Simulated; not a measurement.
**Charge state 0 of V_O (site 1) in Sc2Si2O7 (C2/m)**

Wanted: the geometry of V_O (site 1) at charge 0 in Sc2Si2O7 (C2/m), and the states that it brings. We take a cell of 88 host atoms with 1 O taken out.

Method: plane-wave PAW DFT, PBEsol; relaxation and single points of a defect supercell.

### 1. The starting structure

The cell holds 87 atoms: 16 Sc, 16 Si and 55 O. Cell: a = 10.679 Å, b = 10.679 Å, c = 9.390 Å, α = 97.6°, β = 97.6°, γ = 105.3°. It derives from Sc2Si2O7 (space group C2/m). Nearest the centre at fractional (0.539, 0.698, 0.606): Si80 at 1.64 Å, Sc35 at 2.07 Å, Sc78 at 2.17 Å, O27 at 2.56 Å, O85 at 2.63 Å, O86 at 2.69 Å, O83 at 2.70 Å, O87 at 2.74 Å.

Structure file:

```xyz
87
Lattice="6.4794 -8.4892 -0.0015 6.4794 8.4892 -0.0015 -2.0569 0.0000 9.1623" Properties=species:S:1:pos:R:3 pbc="T T T"
Sc    3.2397    1.6168   -0.0007
Sc    3.2397   -1.6168   -0.0007
Si    1.0461    0.0000    1.8655
Si    4.4048    0.0000    2.7142
O     4.1369   -1.3483    3.6095
O     1.3140   -1.3483    0.9702
O     1.3140    1.3483    0.9702
O     4.1369    1.3483    3.6095
O    -0.5142    0.0000    2.2906
O     3.6212    0.0000    1.2753
O     1.8298    0.0000    3.3044
Sc    2.2112    1.6168    4.5804
Sc    2.2112   -1.6168    4.5804
Si    0.0176    0.0000    6.4466
Si    3.3764    0.0000    7.2953
O     3.1085   -1.3483    8.1906
O     0.2855   -1.3483    5.5514
O     0.2855    1.3483    5.5514
O     3.1085    1.3483    8.1906
O    -1.5427    0.0000    6.8717
O     2.5927    0.0000    5.8564
O     0.8013    0.0000    7.8855
Sc    6.4794    5.8614   -0.0015
Sc    6.4794    2.6279   -0.0015
Si    4.2858    4.2446    1.8647
Si    7.6445    4.2446    2.7135
O     7.3766    2.8964    3.6087
O     4.5537    2.8964    0.9695
O     4.5537    5.5929    0.9695
O     7.3766    5.5929    3.6087
O     2.7255    4.2446    2.2898
O     6.8609    4.2446    1.2745
O     5.0695    4.2446    3.3036
Sc    5.4509    5.8614    4.5797
Sc    5.4509    2.6279    4.5797
Si    3.2573    4.2446    6.4459
Si    6.6161    4.2446    7.2946
O     6.3482    2.8964    8.1899
O     3.5252    2.8964    5.5506
O     3.5252    5.5929    5.5506
O     6.3482    5.5929    8.1899
O     1.6970    4.2446    6.8710
O     5.8324    4.2446    5.8557
O     4.0410    4.2446    7.8848
Sc    6.4794   -2.6279   -0.0015
Sc    6.4794   -5.8614   -0.0015
Si    4.2858   -4.2446    1.8647
Si    7.6445   -4.2446    2.7135
O     7.3766   -5.5929    3.6087
O     4.5537   -5.5929    0.9695
O     4.5537   -2.8964    0.9695
O     7.3766   -2.8964    3.6087
O     2.7255   -4.2446    2.2898
O     6.8609   -4.2446    1.2745
O     5.0695   -4.2446    3.3036
Sc    5.4509   -2.6279    4.5797
Sc    5.4509   -5.8614    4.5797
Si    3.2573   -4.2446    6.4459
Si    6.6161   -4.2446    7.2946
O     6.3482   -5.5929    8.1899
O     3.5252   -5.5929    5.5506
O     3.5252   -2.8964    5.5506
O     6.3482   -2.8964    8.1899
O     1.6970   -4.2446    6.8710
O     5.8324   -4.2446    5.8557
O     4.0410   -4.2446    7.8848
Sc    9.7191    1.6168   -0.0022
Sc    9.7191   -1.6168   -0.0022
Si    7.5255    0.0000    1.8640
Si   10.8842    0.0000    2.7127
O    10.6164   -1.3483    3.6080
O     7.7934   -1.3483    0.9687
O     7.7934    1.3483    0.9687
O    10.6164    1.3483    3.6080
O     5.9652    0.0000    2.2891
O    10.1006    0.0000    1.2738
O     8.3092    0.0000    3.3029
Sc    8.6906    1.6168    4.5789
Sc    8.6906   -1.6168    4.5789
Si    6.4970    0.0000    6.4451
Si    9.8558    0.0000    7.2939
O     9.5879   -1.3483    8.1891
O     6.7649   -1.3483    5.5499
O     9.5879    1.3483    8.1891
O     4.9367    0.0000    6.8702
O     9.0721    0.0000    5.8550
O     7.2807    0.0000    7.8841
```

Screening for the image-charge correction: ε∞ = principal values (3.42, 3.63, 3.74), ε0 = principal values (9.15, 10.01, 12.25), computed on the host (DFPT, PBEsol).

The cell's shortest repeat is 9.4 Å.

### 2. Relaxing the atoms, PBEsol

Each atom starts 0.03 Å or so off its site in a random direction. Forces are taken at the zone centre alone.

Contents of q0.relax/input.yaml:

```yaml
crystal:
  lattice:
    - [3.23970323, -4.24461095, -0.00073811]
    - [3.23970323, 4.24461095, -0.00073811]
    - [-1.02847496, 0.0, 4.58114321]
  atoms:
    - { symbol: Sc, position: [0.30955155, 0.69044845, 0.0] }
    - { symbol: Sc, position: [0.69044845, 0.30955155, 0.0] }
    - { symbol: Si, position: [0.22609823, 0.22609823, 0.40727972] }
    - { symbol: Si, position: [0.77390177, 0.77390177, 0.59272028] }
    - { symbol: O, position: [0.92239683, 0.60475754, 0.78813992] }
    - { symbol: O, position: [0.39524246, 0.07760317, 0.21186008] }
    - { symbol: O, position: [0.07760317, 0.39524246, 0.21186008] }
    - { symbol: O, position: [0.60475754, 0.92239683, 0.78813992] }
    - { symbol: O, position: [0.0, 0.0, 0.5] }
    - { symbol: O, position: [0.60309076, 0.60309076, 0.27857104] }
    - { symbol: O, position: [0.39690924, 0.39690924, 0.72142896] }
  supercell: [2, 2, 2]
  defects: [{ vacancy: 83 }]
basis:
  ecutwfc: 420
  xc_grid: 2
hamiltonian:
  xc: pbesol
kpoints:
  mp_grid: { grid: [1, 1, 1] }
scf:
  occupations: { method: fixed }
  max_iter: 100
output:
  forces: true
  charged_corrections:
    epsilon: [[3.73, 0.0, 0.05], [0.0, 3.63, 0.0], [0.05, 0.0, 3.43]]
    static_epsilon: [[12.14, 0.0, -0.56], [0.0, 10.01, 0.0], [-0.56, 0.0, 9.26]]
relax:
  f_tol: 0.02
  max_steps: 80
  random_displacement: { amplitude: 0.03, seed: 1104 }
checkpoint:
  write: "../q0.relax.run"
  compress: false
  write_wavefunctions: true
  write_every: 100000
```

Launch:

```console
$ dft run input.yaml --threads 4 --pin off --max-ram 6594MiB --backend cpu --events-out ev --progress --plain --runs-dir out
```

Numbers of over 12 decimals in the logs are rounded to 6 here.

Output:

```text
[... repeated set-up lines and file paths are left out, and long positions are rounded to six places ...]
Engine: dft, aarch64-unknown-linux-gnu
Pseudopotentials: kind: paw
Pseudopotential: Sc, paw, valence charge 11, recommended cutoff 420 eV (normal), Sc.paw
Pseudopotential: Si, paw, valence charge 4, recommended cutoff 420 eV (normal), Si.paw
Pseudopotential: O, paw, valence charge 6, recommended cutoff 420 eV (normal), O.paw
Functional definition: PBEsol
  exchange = pbesol_x
  correlation = pbesol_c
Crystal: 87 atoms, lattice volume = 1007.894 Å³
Basis set: ecut = 420 eV, 19713 PW (Γ), exchange–correlation on 144×144×128 points (8 copies of the dense FFT grid, shifted against one another)
Bands: 372, of which v1, the nominal top of the filled ones, is band 285 counted from 1 (284 counted from 0)
Symmetry: 1 space group operations
k-points: 1
Non-local potential: Sc, projectors of the file, l = 0: 3, l = 1: 2, l = 2: 3, l = 3: 1
Non-local potential: Si, projectors of the file, l = 0: 2, l = 1: 2, l = 2: 2
Non-local potential: O, projectors of the file, l = 0: 2, l = 1: 2, l = 2: 1
PAW form: soft (Blöchl's): semilocal exchange-correlation on the pseudo side does not see the compensation charge
PAW frozen core: Sc, regenerated for the run's functional, and the local potential with it (the file was generated under x = pbe(κ = 0.804, μ = 0.219515), c = pbe(β = 0.066725))
PAW frozen core: Si, regenerated for the run's functional, and the local potential with it (the file was generated under x = pbe(κ = 0.804, μ = 0.219515), c = pbe(β = 0.066725))
PAW frozen core: O, regenerated for the run's functional, and the local potential with it (the file was generated under x = pbe(κ = 0.804, μ = 0.219515), c = pbe(β = 0.066725))
PAW one-centre angular grid: Sc, 590 points (default); XC on 64 Gauss nodes
PAW one-centre angular grid: Si, 110 points (default); XC on 64 Gauss nodes
PAW one-centre angular grid: O, 110 points (default); XC on 64 Gauss nodes
Initial density: superposition of atomic densities (neutral atoms: chi_scale 0, normalization atom), corrected by the library's trained network
Initial wavefunctions: pseudopotential atomic-orbital guess
Functional: x = pbesol(κ = 0.804, μ = 0.123457), c = pbesol(β = 0.046)
SCF iter   1: F=—  HF=-74710.249009 eV  |F-HF|=—  |Δ(HF+E_count)|=         —  Δρ=1.43e-2  dr2=1.82e0  ethr=1.77e-3  ⟨swp⟩=5.0  Hψ=1126  notcnv=0  defer=84
preconditioner: auto → Resta (q_TF=auto, 2.481 Å⁻¹)  ε∞=5.0  [insulator: Δε(μ)=2.195 eV  Ē_g=12.292 eV  n_scr=258 (ndim 8)  ℏωp=24.6 eV  f_vac=0.046  ε∞_Penn≈5.0]
SCF iter   2: F=—  HF=-74709.758529 eV  |F-HF|=—  |Δ(HF+E_count)|=   4.90e-1  Δρ=3.05e-3  dr2=9.59e-2  ethr=3.19e-4  ⟨swp⟩=2.0  Hψ=571  notcnv=0  defer=84
SCF iter   3: F=—  HF=-74709.742401 eV  |F-HF|=—  |Δ(HF+E_count)|=   1.61e-2  Δρ=1.40e-3  dr2=3.15e-2  ethr=1.68e-5  ⟨swp⟩=3.0  Hψ=437  notcnv=0  defer=85
SCF iter   4: F=—  HF=-74709.739124 eV  |F-HF|=—  |Δ(HF+E_count)|=   3.28e-3  Δρ=9.36e-4  dr2=1.16e-2  ethr=5.53e-6  ⟨swp⟩=3.0  Hψ=459  notcnv=0  defer=85
SCF iter   5: F=—  HF=-74709.736640 eV  |F-HF|=—  |Δ(HF+E_count)|=   2.48e-3  Δρ=2.14e-4  dr2=9.26e-4  ethr=2.04e-6  ⟨swp⟩=3.0  Hψ=558  notcnv=0  defer=85
SCF iter   6: F=—  HF=-74709.737462 eV  |F-HF|=—  |Δ(HF+E_count)|=   8.22e-4  Δρ=6.57e-5  dr2=6.21e-5  ethr=1.62e-7  ⟨swp⟩=3.0  Hψ=646  notcnv=0  defer=85
SCF iter   7: F=—  HF=-74709.737487 eV  |F-HF|=—  |Δ(HF+E_count)|=   2.49e-5  Δρ=5.09e-5  dr2=2.16e-5  ethr=1.75e-9  ⟨swp⟩=5.0  Hψ=1113  notcnv=0
SCF iter   8: F=-74709.737485 eV  HF=-74709.737485 eV  |F-HF|=5.57e-7  |Δ(HF+E_count)|=   1.98e-6  Δρ=8.78e-6  dr2=9.34e-7  ethr=1.75e-9  ⟨swp⟩=4.0  Hψ=1096  notcnv=0
SCF 1 converged in 8 iterations: F = -74709.737485 eV  dr2 = 9.34e-7
  greatest PAW one-centre occupation: 0.998 electrons in one spin orbital (limit 2), on the Sc atom at site 0 (counted from 0), in its partial waves of l = 0
relax step   1: F+E_penalty+E_count = -74709.73748530 eV  Δ(F+E_penalty+E_count) = +0.000e0 eV  max|allowed force component| = 2.972e0 eV/Å  Δτ_max = 0.0000 Å  (8 SCF iters, dr2 threshold 1.00e-5 eV, accepted)
[... the SCF cycles and remarks between the steps are left out from here to the last step ...]
relax step   2: F+E_penalty+E_count = -74710.56190780 eV  Δ(F+E_penalty+E_count) = -8.244e-1 eV  max|allowed force component| = 1.723e0 eV/Å  Δτ_max = 0.1429 Å  (5 SCF iters, dr2 threshold 1.00e-4 eV, accepted)
relax step   3: F+E_penalty+E_count = -74710.91129093 eV  Δ(F+E_penalty+E_count) = -3.494e-1 eV  max|allowed force component| = 5.594e-1 eV/Å  Δτ_max = 0.2000 Å  (6 SCF iters, dr2 threshold 1.00e-4 eV, accepted)
relax step   4: F+E_penalty+E_count = -74710.85825622 eV  Δ(F+E_penalty+E_count) = +5.303e-2 eV  max|allowed force component| = 8.665e-1 eV/Å  Δτ_max = 0.1728 Å  (6 SCF iters, dr2 threshold 3.30e-5 eV, rejected (line search))
relax step   5: F+E_penalty+E_count = -74710.96526383 eV  Δ(F+E_penalty+E_count) = -5.397e-2 eV  max|allowed force component| = 6.309e-2 eV/Å  Δτ_max = 0.0864 Å  (9 SCF iters, accepted)
relax step   6: F+E_penalty+E_count = -74710.96712774 eV  Δ(F+E_penalty+E_count) = -1.864e-3 eV  max|allowed force component| = 2.313e-2 eV/Å  Δτ_max = 0.0090 Å  (7 SCF iters, accepted)
SCF iter   1: F=—  HF=-74710.967348 eV  |F-HF|=—  |Δ(HF+E_count)|=         —  Δρ=4.63e-4  dr2=1.42e-3  ethr=3.00e-6  ⟨swp⟩=5.0  Hψ=677  notcnv=0  defer=85
SCF iter   2: F=—  HF=-74710.967061 eV  |F-HF|=—  |Δ(HF+E_count)|=   2.87e-4  Δρ=2.58e-4  dr2=4.78e-4  ethr=2.50e-7  ⟨swp⟩=2.0  Hψ=381  notcnv=0  defer=83
SCF iter   3: F=—  HF=-74710.966952 eV  |F-HF|=—  |Δ(HF+E_count)|=   1.10e-4  Δρ=8.66e-5  dr2=5.53e-5  ethr=8.38e-8  ⟨swp⟩=2.0  Hψ=509  notcnv=0  defer=83
SCF iter   4: F=—  HF=-74710.967924 eV  |F-HF|=—  |Δ(HF+E_count)|=   9.73e-4  Δρ=2.55e-5  dr2=3.72e-6  ethr=9.71e-9  ⟨swp⟩=2.0  Hψ=498  notcnv=0  defer=83
SCF iter   5: F=—  HF=-74710.967926 eV  |F-HF|=—  |Δ(HF+E_count)|=   1.55e-6  Δρ=8.65e-6  dr2=5.61e-7  ethr=6.52e-10  ⟨swp⟩=2.0  Hψ=510  notcnv=0  defer=83
SCF iter   6: F=-74710.967926 eV  HF=-74710.967926 eV  |F-HF|=3.80e-9  |Δ(HF+E_count)|=  9.75e-10  Δρ=3.40e-6  dr2=6.86e-8  ethr=1.75e-11  ⟨swp⟩=4.0  Hψ=1166  notcnv=0
SCF 7 converged in 6 iterations: F = -74710.967926 eV  dr2 = 6.86e-8
relax step   7: F+E_penalty+E_count = -74710.96792602 eV  Δ(F+E_penalty+E_count) = -7.983e-4 eV  max|allowed force component| = 6.569e-3 eV/Å  Δτ_max = 0.0140 Å  (6 SCF iters, accepted)
NSCF: frozen V_eff on 1 k-points
the band table was solved once a step of the walk had ended and its energy, with any forces and stress, was formed, with the checks that follow a solve (1578 applications of the Hamiltonian). They found nothing against the state; [...]
SCF converged after 6 iterations
Free energy (F): -74710.967926 eV
Harris-Foulkes:  -74710.967926 eV  (|F-HF|=3.80e-9)
Internal energy: -74710.967926 eV  (E = F + TS)
E sigma→0 (E₀):  -74710.967926 eV
Fermi energy:    7.754463 eV
--- Per-component energies (eV) ---
  E_band       = -3303.826857
  E_kinetic    = 14658.404982
  E_local      = -36093.700759  (includes V_loc(G=0)·N_el)
  E_nonlocal   = 4307.938788
  E_hartree    = 12854.902007
  E_xc         = -6598.623696
  E_vxc        = -8032.599995  (∫ρ·V_xc dr)
  E_paw        = -31281.001532  (= ΣΔE_a)
  E_vpaw       = -3853.811380  (= ΣTr[D̂ρ^β])
  E_aug_tail   = 0.139074  (compensation charges beyond the density's cutoff)
  E_ewald      = -32563.536997
  E_core_change = 4.510206  (= ΣΔE_core)
  E_smearing   = -0.000000  (= −TS)
  E_closure    = 0.000000  (closes the sum)
  Σ components = -74710.967926   (vs F -74710.967926, Δ=0.00e0)
--- Forces (eV/Å), atoms counted from 1 ---
  atom   1  Sc     0.00323694    -0.00131812    -0.00082855
  atom   2  Sc     0.00246756    -0.00100437    -0.00012120
  [... 24 atoms left out ...]
  atom  27  O      0.00259734    -0.00324299     0.00063105
  [... 7 atoms left out ...]
  atom  35  Sc    -0.00656799    -0.00169563     0.00025320
  [... 7 atoms left out ...]
  atom  43  O      0.00262070    -0.00165538     0.00015944
  [... 33 atoms left out ...]
  atom  77  O      0.00085614     0.00079717    -0.00008430
  atom  78  Sc     0.00335213     0.00446476     0.00014460
  [... 1 atom left out ...]
  atom  80  Si    -0.00267981    -0.00556374    -0.00119989
  [... 2 atoms left out ...]
  atom  83  O     -0.00006222    -0.00001764    -0.00148063
  [... 1 atom left out ...]
  atom  85  O     -0.00196894     0.00054610     0.00069363
  atom  86  O      0.00193086     0.00248434     0.00141987
  atom  87  O      0.00085467     0.00503942     0.00092641
  max |Σ_I F_I| component: 9.23e-5 eV/Å
--- Band table (eV) ---
  k-point 0: bands = ["-41.2140", "-41.1268", "-41.1098", "-41.0977", [... 364 left out ...] "14.1516", "14.4046", "14.4869", "14.5156"]
--- Relaxed structure (7 steps of the walk, 6 accepted, 0 SCFs on fresh bases) ---
  F+E_penalty+E_count = -74710.96792602 eV   max|allowed force component| = 6.569e-3 eV/Å
  atoms:
    - { symbol: Sc, position: [0.154816, 0.345044, -0.000313] }
    - { symbol: Sc, position: [0.344864, 0.154487, -0.000710] }
    [... 24 atoms left out ...]
    - { symbol: O, position: [0.462177, 0.797477, 0.402963] }
    [... 7 atoms left out ...]
    - { symbol: Sc, position: [0.341672, 0.651086, 0.500930] }
    [... 7 atoms left out ...]
    - { symbol: O, position: [0.301810, 0.799533, 0.639626] }
    [... 33 atoms left out ...]
    - { symbol: O, position: [0.698093, 0.699242, 0.359818] }
    - { symbol: Sc, position: [0.660996, 0.851110, 0.494846] }
    [... 1 atom left out ...]
    - { symbol: Si, position: [0.600722, 0.624202, 0.689919] }
    [... 2 atoms left out ...]
    - { symbol: O, position: [0.692328, 0.542562, 0.601510] }
    [... 1 atom left out ...]
    - { symbol: O, position: [0.500776, 0.503166, 0.750801] }
    - { symbol: O, position: [0.799507, 0.804960, 0.637030] }
    - { symbol: O, position: [0.695856, 0.701354, 0.854813] }
```

It took 55 s on 4 threads of Arm Neoverse V2, shared host; peak memory 1.4 GiB; 3.5 min of CPU time.

Step by step:

| step | energy less that of the first step (eV) | largest force component (eV/Å) |
| --- | --- | --- |
| 1 | 0.0000 | 2.9715 |
| 2 | -0.8244 | 1.7233 |
| 3 | -1.1738 | 0.5594 |
| 4 | -1.1208 | 0.8665 |
| 5 | -1.2278 | 0.0631 |
| 6 | -1.2296 | 0.0231 |
| 7 | -1.2304 | 0.0066 |

Relaxation step 4 was tried and not accepted.

The atoms that moved most (Å, from the sites as typed, ahead of the random displacement, the mean shift of all atoms taken out):

| atom | dx | dy | dz | length |
| --- | --- | --- | --- | --- |
| Si80 | 0.022 | 0.197 | -0.126 | 0.235 |
| O53 | -0.005 | -0.134 | 0.076 | 0.154 |
| O27 | -0.043 | -0.052 | 0.081 | 0.105 |
| Sc78 | 0.090 | -0.005 | -0.047 | 0.102 |
| O83 | 0.000 | 0.075 | -0.041 | 0.085 |
| Si26 | -0.016 | -0.056 | 0.044 | 0.073 |
| O87 | 0.015 | 0.045 | -0.054 | 0.072 |
| Sc68 | -0.014 | 0.032 | -0.062 | 0.071 |

The largest force component ends at 0.0066 eV/Å, within the tolerance of 0.02 eV/Å. The energy fell by 1.23 eV, counted from the randomly displaced start.

Neighbours of the ideal centre at the end:

| atom | distance (Å) |
| --- | --- |
| Si80 | 1.405 |
| Sc35 | 2.102 |
| Sc78 | 2.273 |
| O27 | 2.455 |
| O85 | 2.604 |
| O83 | 2.620 |
| O86 | 2.676 |
| O87 | 2.678 |

(Part 1 of 2 ends here.)

[Logs are printed without paths, hosts, clocks, repeated set-up lines and the standing remarks that a program may print on its own settings, such as how far it seeks lower states.]

[Hosts, paths, dates, database ids (printed as entryN), source tags and the programs' standing remarks are cut or masked in the printed files.]

[A defect's name tells the site on which it was built; relaxed atoms can leave that site.]

[For some hosts the program warned that the k-mesh of the response run may be too coarse for force constants and the static dielectric constant; such warnings are not shown here.]
